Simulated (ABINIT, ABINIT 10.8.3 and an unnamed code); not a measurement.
## AgBr (Fm-3m): Bethe-Salpeter spectra with ABINIT

How far does the k mesh set the exciton binding of AgBr (Fm-3m)?

Method: PBE and many-body steps on it, plane waves, in ABINIT 10.8.3 and the unnamed code.

The database entry behind the starting cell differs from later determinations by our own check (about 0.6 % short of the room-temperature cell), so it need not match the best structure at ambient conditions.

## Step 1: Starting point

It takes space group Fm-3m (No. 225, cubic). The conventional cell has a = 5.740 Å, b = 5.740 Å, c = 5.740 Å, α = 90.00°, β = 90.00°, γ = 90.00°. Ag has 6 Br at 2.87 Å nearest. Nearest to Br lie 6 Ag at 2.87 Å. Farther neighbours and most contacts between anions are not listed.

The cell and positions come from the Crystallography Open Database and are kept as given unless a step says otherwise.

## Step 2: Empty states on the mesh, 4×4×4 mesh, 112 bands

This step: ABINIT 10.8.3; DFT, PBE, plane waves, norm-conserving pseudopotentials.

The sums over transitions need many empty states on a uniform mesh; this step solves for them.

Input file run.abi:

```
acell 3*1.0 Angstrom
rprim 
  -0.000000000000 2.870150000000 2.870150000000
  2.870150000000 0.000000000000 2.870150000000
  2.870150000000 2.870150000000 0.000000000000
ntypat 2
znucl 47 35
natom 2
typat 1 2
xred 
  0.000000000000 0.000000000000 0.000000000000
  0.500000000000 0.500000000000 0.500000000000
pp_dirpath "pseudos"
pseudos "Ag.upf, Br.upf"
ecut 37
ngkpt 4 4 4
nshiftk 1
shiftk 0 0 0
kptopt 1
chksymbreak 0
irdden 1
istwfk *1
nband 112
prtvol 0
optdriver 6
gwr_task "HDIAGO"
paral_kgb 0
occopt 1
indata_prefix "in"
outdata_prefix "out"
tmpdata_prefix "tmp"
```

Started as:

```console
$ OMP_NUM_THREADS=1 mpirun -n 8 abinit run.abi > log
```

What it wrote:

```text
.Version 10.8.3 of ABINIT. v10.8.2 released Aug 2026.

 Symmetries : space group Fm -3 m (#225); Bravais cF (face-center cubic)
[... echo of the input left out ...]
== DATASET  1 ==================================================================
-   mpi_nproc: 8, omp_nthreads: 1 (-1 if OMP is not activated)

--- !DatasetInfo
iteration_state: {dtset: 1, }
dimensions: {natom: 2, nkpt: 8, mband: 112, nsppol: 1, nspinor: 1, nspden: 1, mpw: 3479, }
cutoff_energies: {ecut:  37.0, pawecutdg:  -1.0, }
[...]
Indirect band gap semiconductor
 Fundamental gap:     0.672 (eV)
   VBM:     4.902 (eV) at k: [ 5.0000E-01,  0.0000E+00,  0.0000E+00]
   CBM:     5.574 (eV) at k: [ 0.0000E+00,  0.0000E+00,  0.0000E+00]
 Direct gap:         2.604 (eV) at k: [ 0.0000E+00,  0.0000E+00,  0.0000E+00]

== END DATASET(S) ==============================================================
================================================================================

 -outvars: echo values of variables after computation  --------
           etotal      0.0000000000E+00
            nband         112
             nkpt           8
          spgroup         225
 [... the other variables as echoed above ...]

 Calculation completed.
```

Elapsed: 27 s, on 8 MPI ranks of AMD EPYC 7R43, shared host; peak memory 5.6 GiB; 3.6 min of CPU time.

This step gave:

```yaml
gap: 0.6721 eV
k_of_the_valence_top: 0.5, 0, 0
k_of_the_conduction_bottom: 0, 0, 0
least_direct_gap: 2.604 eV
k_points_computed: 8
lowest_point_of_the_top_converged_band_above_the_valence_top: 80.7831 eV
```

On this mesh the gap is 0.672 eV.

The density comes from a self-consistent run that is not shown.

## Step 3: Screening, 4×4×4 mesh, 104 bands, screening to 149.7 eV

The RPA dielectric matrix is built and inverted for each q.

This step: RPA screening on PBE, plane waves, norm-conserving pseudopotentials.

run.abi, as its differences from that of step 2:

```diff
@@ -20,10 +20,11 @@
 chksymbreak 0
-irdden 1
 istwfk *1
-nband 112
-prtvol 0
-optdriver 6
-gwr_task "HDIAGO"
-paral_kgb 0
 occopt 1
+irdwfk 1
+optdriver 3
+nband 104
+ecuteps 5.5
+inclvkb 2
+awtr 1
+symchi 1
 indata_prefix "in"
```

What it wrote:

```text
.Version 10.8.3 of ABINIT. v10.8.2 released Aug 2026.

 Symmetries : space group Fm -3 m (#225); Bravais cF (face-center cubic)
[... echo of the input left out ...]
== DATASET  1 ==================================================================
-   mpi_nproc: 8, omp_nthreads: 1 (-1 if OMP is not activated)

--- !DatasetInfo
iteration_state: {dtset: 1, }
dimensions: {natom: 2, nkpt: 8, mband: 104, nsppol: 1, nspinor: 1, nspden: 1, mpw: 3479, }
cutoff_energies: {ecut:  37.0, pawecutdg:  -1.0, }
[...]
--------------------------------------------------------------------------------
[... chi0 elements left out ...]
 For q-point:  0.000010 0.000020 0.000030
  dielectric constant =   6.8241
  dielectric constant without local fields =   7.3662

  Average fulfillment of the sum rule on Im[epsilon] for q-point    1 :     67.31  [%]
[... wings left out ...]
  q-point number  2        q = ( 0.250000, 0.000000, 0.000000) [r.l.u.]
--------------------------------------------------------------------------------
[... chi0 elements left out ...]
  Average fulfillment of the sum rule on Im[epsilon] for q-point    2 :     80.36  [%]

 [... 6 further q-points ...]
```

Wall time 15 s (8 MPI ranks); peak memory 1.5 GiB.

Numbers from this step:

| Quantity | Value |
| --- | --- |
| ε∞ with local fields, on this mesh, along the program's q direction | 6.824 |
| the same without local fields | 7.366 |
| plasma frequency | 27.53 eV |
| plane waves in the screening matrix | 181 |

Local fields lower ε∞ by 7 %. On a Γ-centred mesh this coarse the value itself is usually too large, while a short band sum pulls it down.

## Step 4: Self-energy, 4×4×4 mesh, 104 bands, screening to 149.7 eV

The self-energy is evaluated for the states that the input lists, and the levels follow from it, in one-shot runs by the linearised quasiparticle equation.

This step: G0W0 on PBE, plane waves, norm-conserving pseudopotentials.

run.abi, as its differences from that of step 3:

```diff
@@ -23,8 +23,17 @@
 irdwfk 1
-optdriver 3
+optdriver 4
 nband 104
+gwcalctyp 0
+ecutsigx 37
+symsigma 1
+nkptgw 2
+kptgw 
+  0.5000000000 0.0000000000 0.0000000000
+  0.0000000000 0.0000000000 0.0000000000
+bdgw 
+  12 15
+  11 17
 ecuteps 5.5
-inclvkb 2
-awtr 1
-symchi 1
+irdscr 1
+ppmodel 1
 indata_prefix "in"
```

What it wrote:

```text
.Version 10.8.3 of ABINIT. v10.8.2 released Aug 2026.

 Symmetries : space group Fm -3 m (#225); Bravais cF (face-center cubic)
[... echo of the input left out ...]
== DATASET  1 ==================================================================
-   mpi_nproc: 8, omp_nthreads: 1 (-1 if OMP is not activated)

--- !DatasetInfo
iteration_state: {dtset: 1, }
dimensions: {natom: 2, nkpt: 8, mband: 104, nsppol: 1, nspinor: 1, nspden: 1, mpw: 3479, }
cutoff_energies: {ecut:  37.0, pawecutdg:  -1.0, }
[...]
Band     E0 <VxcDFT>   SigX SigC(E0)      Z dSigC/dE  Sig(E)    E-E0       E
[...]
16  14.829 -11.431  -6.553  -4.292   0.820  -0.219 -10.950   0.480  15.309
       17  14.829 -11.431  -6.553  -4.292   0.820  -0.219 -10.950   0.480  15.309

== END DATASET(S) ==============================================================
================================================================================

 -outvars: echo values of variables after computation  --------
           etotal      0.0000000000E+00
            nband         104
             nkpt           8
          spgroup         225
 [... the other variables as echoed above ...]

 Calculation completed.
```

The job ended after 7.1 s (8 MPI ranks; peak memory 1.4 GiB; 54 s of CPU time).

Numbers from this step:

```yaml
g0w0_gap_on_the_points_computed: 1.589 eV
starting_gap_on_the_mesh: 0.6721 eV
k_of_the_valence_top: 0.5, 0, 0
k_of_the_conduction_bottom: 0, 0, 0
least_direct_g0w0_gap_on_the_computed_points: 3.720 eV
```

The gap on the mesh goes from 0.67 eV to 1.59 eV, a correction of +0.92 eV.

The gap opens by 0.917 eV; the next steps shift the empty bands rigidly by 0.917 eV. The least direct G0W0 gap is 3.720 eV, so this shift leaves the direct transitions −0.20 eV off.

## Step 5: Excitons

Light makes an electron and a hole together. The Bethe-Salpeter equation adds their screened attraction and their exchange, in a window of bands around the gap.

This step: Bethe-Salpeter equation on PBE with a scissors shift, plane waves, norm-conserving pseudopotentials.

run.abi, as its differences from that of step 4:

```diff
@@ -23,17 +23,17 @@
 irdwfk 1
-optdriver 4
-nband 104
-gwcalctyp 0
-ecutsigx 37
-symsigma 1
-nkptgw 2
-kptgw 
-  0.5000000000 0.0000000000 0.0000000000
-  0.0000000000 0.0000000000 0.0000000000
-bdgw 
-  12 15
-  11 17
-ecuteps 5.5
+optdriver 99
+bs_calctype 1
+mbpt_sciss 0.917 eV
+bs_loband 6
+nband 15
+bs_exchange_term 1
+bs_coulomb_term 11
+bs_coupling 0
+bs_algorithm 1
+bs_freq_mesh 0 10 0.1 eV
+zcut 0.15 eV
+ecuteps 4
+ecutwfn 18.5
+inclvkb 2
 irdscr 1
-ppmodel 1
 indata_prefix "in"
```

What it wrote:

```text
.Version 10.8.3 of ABINIT. v10.8.2 released Aug 2026.

 Symmetries : space group Fm -3 m (#225); Bravais cF (face-center cubic)
[... echo of the input left out ...]
== DATASET  1 ==================================================================
-   mpi_nproc: 8, omp_nthreads: 1 (-1 if OMP is not activated)

--- !DatasetInfo
iteration_state: {dtset: 1, }
dimensions: {natom: 2, nkpt: 8, mband: 15, nsppol: 1, nspinor: 1, nspden: 1, mpw: 1243, }
cutoff_energies: {ecut:  18.5, pawecutdg:  -1.0, }
electrons: {nelect:   2.60000000E+01, charge:   0.00000000E+00, occopt:   1.00000000E+00, tsmear:   1.00000000E-02, }

 Exciton: Calculation of dielectric properties by solving the Bethe-Salpeter equation
 in frequency domain and reciprocal space on a transitions basis set.
 Based on a program developed by L. Reining, V. Olevano, F. Sottile,
 S. Albrecht, and G. Onida. Incorporated in ABINIT by M. Giantomassi.

.Using double precision arithmetic ; gwpc =  8

[... cell and pseudopotentials left out ...]
--------------------------------------------------------------------------------

 ==== K-mesh for the wavefunctions ====
 Number of points in the irreducible wedge :     8
[... list of points left out ...]
 Together with 48 symmetry operations and time-reversal symmetry
 yields    64 points in the full Brillouin Zone.

 ==== Q-mesh for the screening function ====
 Number of points in the irreducible wedge :     8
[... list of points left out ...]
 Together with 48 symmetry operations and time-reversal symmetry
 yields    64 points in the full Brillouin Zone.

 vcoul_init : cutoff-mode = AUXILIARY_FUNCTION
 q-points for optical limit:   1
     1)      0.000010    0.000020    0.000030
 setmesh: FFT mesh size selected  =    24x   24x   24
          total number of points  =        13824

 ==== Fundamental parameters for the solution of the Bethe-Salpeter equation: ====
 Algorithm: Direct diagonalization.
 Dimension of the v, W matrices,  npweps  = 113
 Cutoff for the wavefunctions,    npwwfn  = 1243
 Number of k-points in the IBZ,   nkibz   = 8
 Highest empty band included,     nband   = 15
 === Spin UP ===
 Number of resonant transitions          1024
 Lowest occupied state                   6
 Highest occupied state                  13
 Lowest unoccupied state                 14
 Highest unoccupied state                15
 Minimum frequency [eV]           Emin    =   0.00
 Maximum frequency [eV]           Emax    =  10.00
 Frequency step [eV]              dE      =   0.10
 Lorentzian broadening [eV]       eta     =   0.15
 RPA L0 with KS energies and KS wavefunctions
 Scissors operator energy [eV] =          0.92
 Local fields effects (v term) included
 Excitonic effects (W term) included
 Full W_GG' included
 W is read from an external SCR file
 Resonant-only calculation (Hermitian case)

 Calculating epsilon_Macro(q-->0,w), along the following directions:
 q = (  0.996765  0.000000  0.000000) [r.l.u.]
 q = (  0.000000  0.996765  0.000000) [r.l.u.]
 q = (  0.000000  0.000000  0.996765) [r.l.u.]
 q = (  0.000000  0.863224  0.863224) [r.l.u.]
 q = (  0.863224  0.000000  0.863224) [r.l.u.]
 q = (  0.863224  0.863224  0.000000) [r.l.u.]
 Number of electrons calculated from density =   25.9700; Expected =   26.0000
 average of density, n =  0.081382
 r_s =    1.4315
 omega_plasma =   27.5183 [eV]

. Writing resonant excitonic Hamiltonian on file out_BSR; file size=   0.01 [Gb].
 Direct diagonalization of the resonant excitonic Hamiltonian, Matrix size= 1024
. Using LAPACK sequential version.
 Excitonic eigenvalues in eV up to n=   32
   3.11553   3.11578   3.11585   3.90063   3.90429   3.96179   3.96396   3.96407
   4.06272   4.07327   4.07470   4.13061   4.13244   4.15096   4.16057   4.16062
   4.16517   4.16562   4.16591   4.19685   4.19691   4.19877   4.19897   4.19905
   4.25487   4.25524   4.27010   4.27266   4.27273   4.27542   4.28247   4.28251

 First excitonic eigenvalue=    3.12 [eV]
 Last  excitonic eigenvalue=   13.29 [eV]

 GW  direct gap       3.52  0.00 [eV]
 EXC direct gap       3.12  0.00 [eV]
 EXC binding energy   0.41  0.00 [eV]

 Excitonic eigenvalues up to the GW energy gap [eV]
  1 (  3.12  0.00)
  2 (  3.12  0.00)
  3 (  3.12  0.00)

 Macroscopic dielectric function:
 omega [eV] <KS_RPA_nlf>  <GW_RPA_nlf>  <BSE>
   0.0000   5.8389   0.0000   4.9871   0.0000   5.5619   0.0000
   0.1000   5.8419   0.0090   4.9886   0.0046   5.5643   0.0072
   0.2000   5.8509   0.0182   4.9932   0.0092   5.5715   0.0145
   0.3000   5.8660   0.0275   5.0009   0.0139   5.5835   0.0219
   0.4000   5.8873   0.0371   5.0117   0.0187   5.6005   0.0294
   0.5000   5.9151   0.0471   5.0257   0.0235   5.6226   0.0372
   0.6000   5.9497   0.0576   5.0430   0.0285   5.6499   0.0454
   0.7000   5.9914   0.0689   5.0636   0.0337   5.6828   0.0539
   0.8000   6.0408   0.0810   5.0878   0.0391   5.7214   0.0629
   0.9000   6.0985   0.0941   5.1156   0.0448   5.7662   0.0726

 Writing KS-RPA macroscopic dielectric function without local fields to file: out_RPA_NLF_MDF
 Writing GW-RPA macroscopic dielectric function without local fields to file: out_GW_NLF_MDF
 Writing EXC Macroscopic dielectric function to file: out_EXC_MDF

== END DATASET(S) ==============================================================
================================================================================

 -outvars: echo values of variables after computation  --------
           etotal      0.0000000000E+00
            nband          15
             nkpt           8
          spgroup         225
 [... the other variables as echoed above ...]

 Calculation completed.
```

Wall time 20 s (8 MPI ranks); peak memory 0.76 GiB; 2.6 min of CPU time.

Numbers from this step:

| Property | Result |
| --- | --- |
| direct gap of the transition levels | 3.521 eV |
| transitions in the window | 1024 |
| first strong exciton (over a fiftieth of the strongest listed) | 3.116 eV |
| lowest state | 3.116 eV |
| binding of the lowest state below the direct gap | 0.4053 eV |
| Coulomb term of one mesh cell | 0.4143 eV |

The binding is 0.98 times the screened Coulomb term of one mesh cell (0.41 eV), so it is not shown settled.

The lowest state lies at 3.116 eV, 0.405 eV under the direct gap.

Lines within 3 meV are set at the lowest of them, and the highest group, which the list may cut short, is left out. Lines of the exciton spectrum (strongest = 100):

| position (eV) | lines merged | oscillator strength, relative |
| --- | --- | --- |
| 3.115 | 3 | 73 |
| 3.901 | 1 | 0.0 |
| 3.904 | 1 | 0.0 |
| 3.962 | 3 | 0.0 |
| 4.063 | 1 | 54 |
| 4.073 | 2 | 100 |
| 4.131 | 2 | 0.1 |
| 4.151 | 1 | 0.0 |

The ε₂ has structure finer than the step of the table below, so its rows give means over 0.25 eV, whole bins alone (the curve runs from 0 to 10 eV). Peaks (eV: height): BSE 3.100: 8.97, 4.100: 18.6, 5.000: 17.2; no electron-hole interaction 3.500: 6.10, 4.600: 15.8, 5.400: 18.6, 6.200: 9.24; Kohn-Sham, no shift 2.600: 6.21, 3.700: 15.4, 4.500: 18.8, 5.300: 9.04.

Mean over the three Cartesian directions of q; broadening 0.15 eV; transition window only. Limits: finite bands, cutoff and mesh; d shell near the gap, gap tends to lie low; no spin-orbit coupling; coarse k mesh; exciton not shown settled in the k mesh. The ε₂ by photon energy; means over each step:

| photon energy (eV) | BSE | no electron-hole interaction | Kohn-Sham, no shift |
| --- | --- | --- | --- |
| 0.25 | 0.0182 | 0.0116 | 0.0229 |
| 0.50 | 0.0374 | 0.0236 | 0.0473 |
| 0.75 | 0.0586 | 0.0365 | 0.0752 |
| 1.00 | 0.0834 | 0.0509 | 0.109 |
| 1.25 | 0.114 | 0.0676 | 0.155 |
| 1.50 | 0.153 | 0.0878 | 0.221 |
| 1.75 | 0.209 | 0.113 | 0.331 |
| 2.00 | 0.293 | 0.147 | 0.563 |
| 2.25 | 0.439 | 0.195 | 1.29 |
| 2.50 | 0.754 | 0.269 | 4.16 |
| 2.75 | 1.74 | 0.404 | 3.82 |
| 3.00 | 5.82 | 0.723 | 1.89 |
| 3.25 | 5.78 | 1.94 | 2.73 |
| 3.50 | 2.83 | 4.93 | 8.60 |
| 3.75 | 4.71 | 2.81 | 12.2 |
| 4.00 | 14.0 | 1.92 | 5.52 |
| 4.25 | 10.6 | 3.80 | 7.65 |
| 4.50 | 4.79 | 11.6 | 16.0 |
| 4.75 | 7.90 | 9.68 | 10.5 |
| 5.00 | 15.0 | 5.10 | 7.12 |
| 5.25 | 9.35 | 10.8 | 8.45 |
| 5.50 | 5.76 | 15.5 | 4.49 |
| 5.75 | 6.08 | 8.33 | 2.71 |
| 6.00 | 3.46 | 7.75 | 2.51 |
| 6.25 | 2.33 | 7.56 | 2.09 |
| 6.50 | 2.31 | 3.46 | 1.72 |
| 6.75 | 1.98 | 2.68 | 1.52 |
| 7.00 | 1.52 | 2.35 | 2.19 |
| 7.25 | 1.16 | 1.96 | 3.22 |
| 7.50 | 1.75 | 1.64 | 2.97 |
| 7.75 | 2.73 | 1.59 | 2.77 |
| 8.00 | 2.68 | 2.62 | 2.38 |
| 8.25 | 2.48 | 3.23 | 1.97 |
| 8.50 | 2.37 | 2.88 | 2.52 |
| 8.75 | 2.11 | 2.69 | 2.19 |
| 9.00 | 2.00 | 2.16 | 1.52 |
| 9.25 | 1.59 | 2.14 | 1.44 |
| 9.50 | 1.40 | 2.53 | 1.28 |
| 9.75 | 1.49 | 1.93 | 1.43 |

## Step 6: Triplet (no exchange term)

run.abi, as its differences from that of step 5:

```diff
@@ -28,3 +28,3 @@
 nband 15
-bs_exchange_term 1
+bs_exchange_term 0
 bs_coulomb_term 11
@@ -32,3 +32,3 @@
 bs_algorithm 1
-bs_freq_mesh 0 10 0.1 eV
+bs_freq_mesh 0 8 0.05 eV
 zcut 0.15 eV
```

What it wrote:

```text
.Version 10.8.3 of ABINIT. v10.8.2 released Aug 2026.

 Symmetries : space group Fm -3 m (#225); Bravais cF (face-center cubic)
[... echo of the input left out ...]
== DATASET  1 ==================================================================
-   mpi_nproc: 8, omp_nthreads: 1 (-1 if OMP is not activated)

--- !DatasetInfo
iteration_state: {dtset: 1, }
dimensions: {natom: 2, nkpt: 8, mband: 15, nsppol: 1, nspinor: 1, nspden: 1, mpw: 1243, }
cutoff_energies: {ecut:  18.5, pawecutdg:  -1.0, }
electrons: {nelect:   2.60000000E+01, charge:   0.00000000E+00, occopt:   1.00000000E+00, tsmear:   1.00000000E-02, }

 Exciton: Calculation of dielectric properties by solving the Bethe-Salpeter equation
 in frequency domain and reciprocal space on a transitions basis set.
 Based on a program developed by L. Reining, V. Olevano, F. Sottile,
 S. Albrecht, and G. Onida. Incorporated in ABINIT by M. Giantomassi.

.Using double precision arithmetic ; gwpc =  8

[... cell and pseudopotentials left out ...]
--------------------------------------------------------------------------------

 ==== K-mesh for the wavefunctions ====
 Number of points in the irreducible wedge :     8
[... list of points left out ...]
 Together with 48 symmetry operations and time-reversal symmetry
 yields    64 points in the full Brillouin Zone.

 ==== Q-mesh for the screening function ====
 Number of points in the irreducible wedge :     8
[... list of points left out ...]
 Together with 48 symmetry operations and time-reversal symmetry
 yields    64 points in the full Brillouin Zone.

 vcoul_init : cutoff-mode = AUXILIARY_FUNCTION
 q-points for optical limit:   1
     1)      0.000010    0.000020    0.000030
 setmesh: FFT mesh size selected  =    24x   24x   24
[...]
q = (  0.863224  0.863224  0.000000) [r.l.u.]
 Number of electrons calculated from density =   25.9700; Expected =   26.0000
 average of density, n =  0.081382
 r_s =    1.4315
 omega_plasma =   27.5183 [eV]

. Writing resonant excitonic Hamiltonian on file out_BSR; file size=   0.01 [Gb].
 Direct diagonalization of the resonant excitonic Hamiltonian, Matrix size= 1024
. Using LAPACK sequential version.
 Excitonic eigenvalues in eV up to n=   32
   3.09758   3.09796   3.09806   3.78956   3.79837   3.91320   3.91904   3.91926
   4.03090   4.04285   4.04448   4.09663   4.09904   4.14845   4.15860   4.15864
   4.16514   4.16559   4.16586   4.18824   4.18902   4.18907   4.19678   4.19685
   4.25182   4.25243   4.26781   4.27109   4.27119   4.27460   4.28205   4.28210

 First excitonic eigenvalue=    3.10 [eV]
 Last  excitonic eigenvalue=   13.24 [eV]

 GW  direct gap       3.52  0.00 [eV]
 EXC direct gap       3.10  0.00 [eV]
 EXC binding energy   0.42  0.00 [eV]

 Excitonic eigenvalues up to the GW energy gap [eV]
  1 (  3.10  0.00)
  2 (  3.10  0.00)
  3 (  3.10  0.00)

 Macroscopic dielectric function:
 omega [eV] <KS_RPA_nlf>  <GW_RPA_nlf>  <BSE>
   0.0000   5.8389   0.0000   4.9871   0.0000   5.6662   0.0000
   0.0500   5.8397   0.0045   4.9875   0.0023   5.6668   0.0038
   0.1000   5.8419   0.0090   4.9886   0.0046   5.6687   0.0076
[...]
0.4000   5.8873   0.0371   5.0117   0.0187   5.7068   0.0310
   0.4500   5.9004   0.0420   5.0183   0.0211   5.7178   0.0351

 Writing KS-RPA macroscopic dielectric function without local fields to file: out_RPA_NLF_MDF
 Writing GW-RPA macroscopic dielectric function without local fields to file: out_GW_NLF_MDF
 Writing EXC Macroscopic dielectric function to file: out_EXC_MDF

== END DATASET(S) ==============================================================
================================================================================

 -outvars: echo values of variables after computation  --------
           etotal      0.0000000000E+00
            nband          15
             nkpt           8
          spgroup         225
 [... the other variables as echoed above ...]

 Calculation completed.
```

It took 20 s on 8 MPI ranks; peak memory 0.76 GiB; 2.6 min of CPU time.

The lowest triplet lies at 3.098 eV; without spin-orbit coupling triplets are dark, so no spectrum is read.

(Continued in part 2 of 3.)

[Paths, hosts, dates, memory and timing lines, banners, echoed tables and standing remarks are left out of the program output.]

[Logs are printed without paths, hosts, clocks, repeated set-up lines and the standing remarks that a program may print on its own settings, such as how far it seeks lower states.]

[Runs of the session that timed out or met a known fault of the program may be left out.]

[Hosts, paths, dates, database ids (printed as entryN), source tags and the programs' standing remarks are cut or masked in the printed files.]

[G0W0 gaps are taken among the corrected bands and points alone; a level outside them can change the order at an edge.]

[Where the unnamed code stands beside ABINIT at settings called matched, ABINIT's density can come from a denser mesh and the files from another edition; pairs whose starting gaps differed by over 0.03 eV were left out, so agreement reads better than it is.]
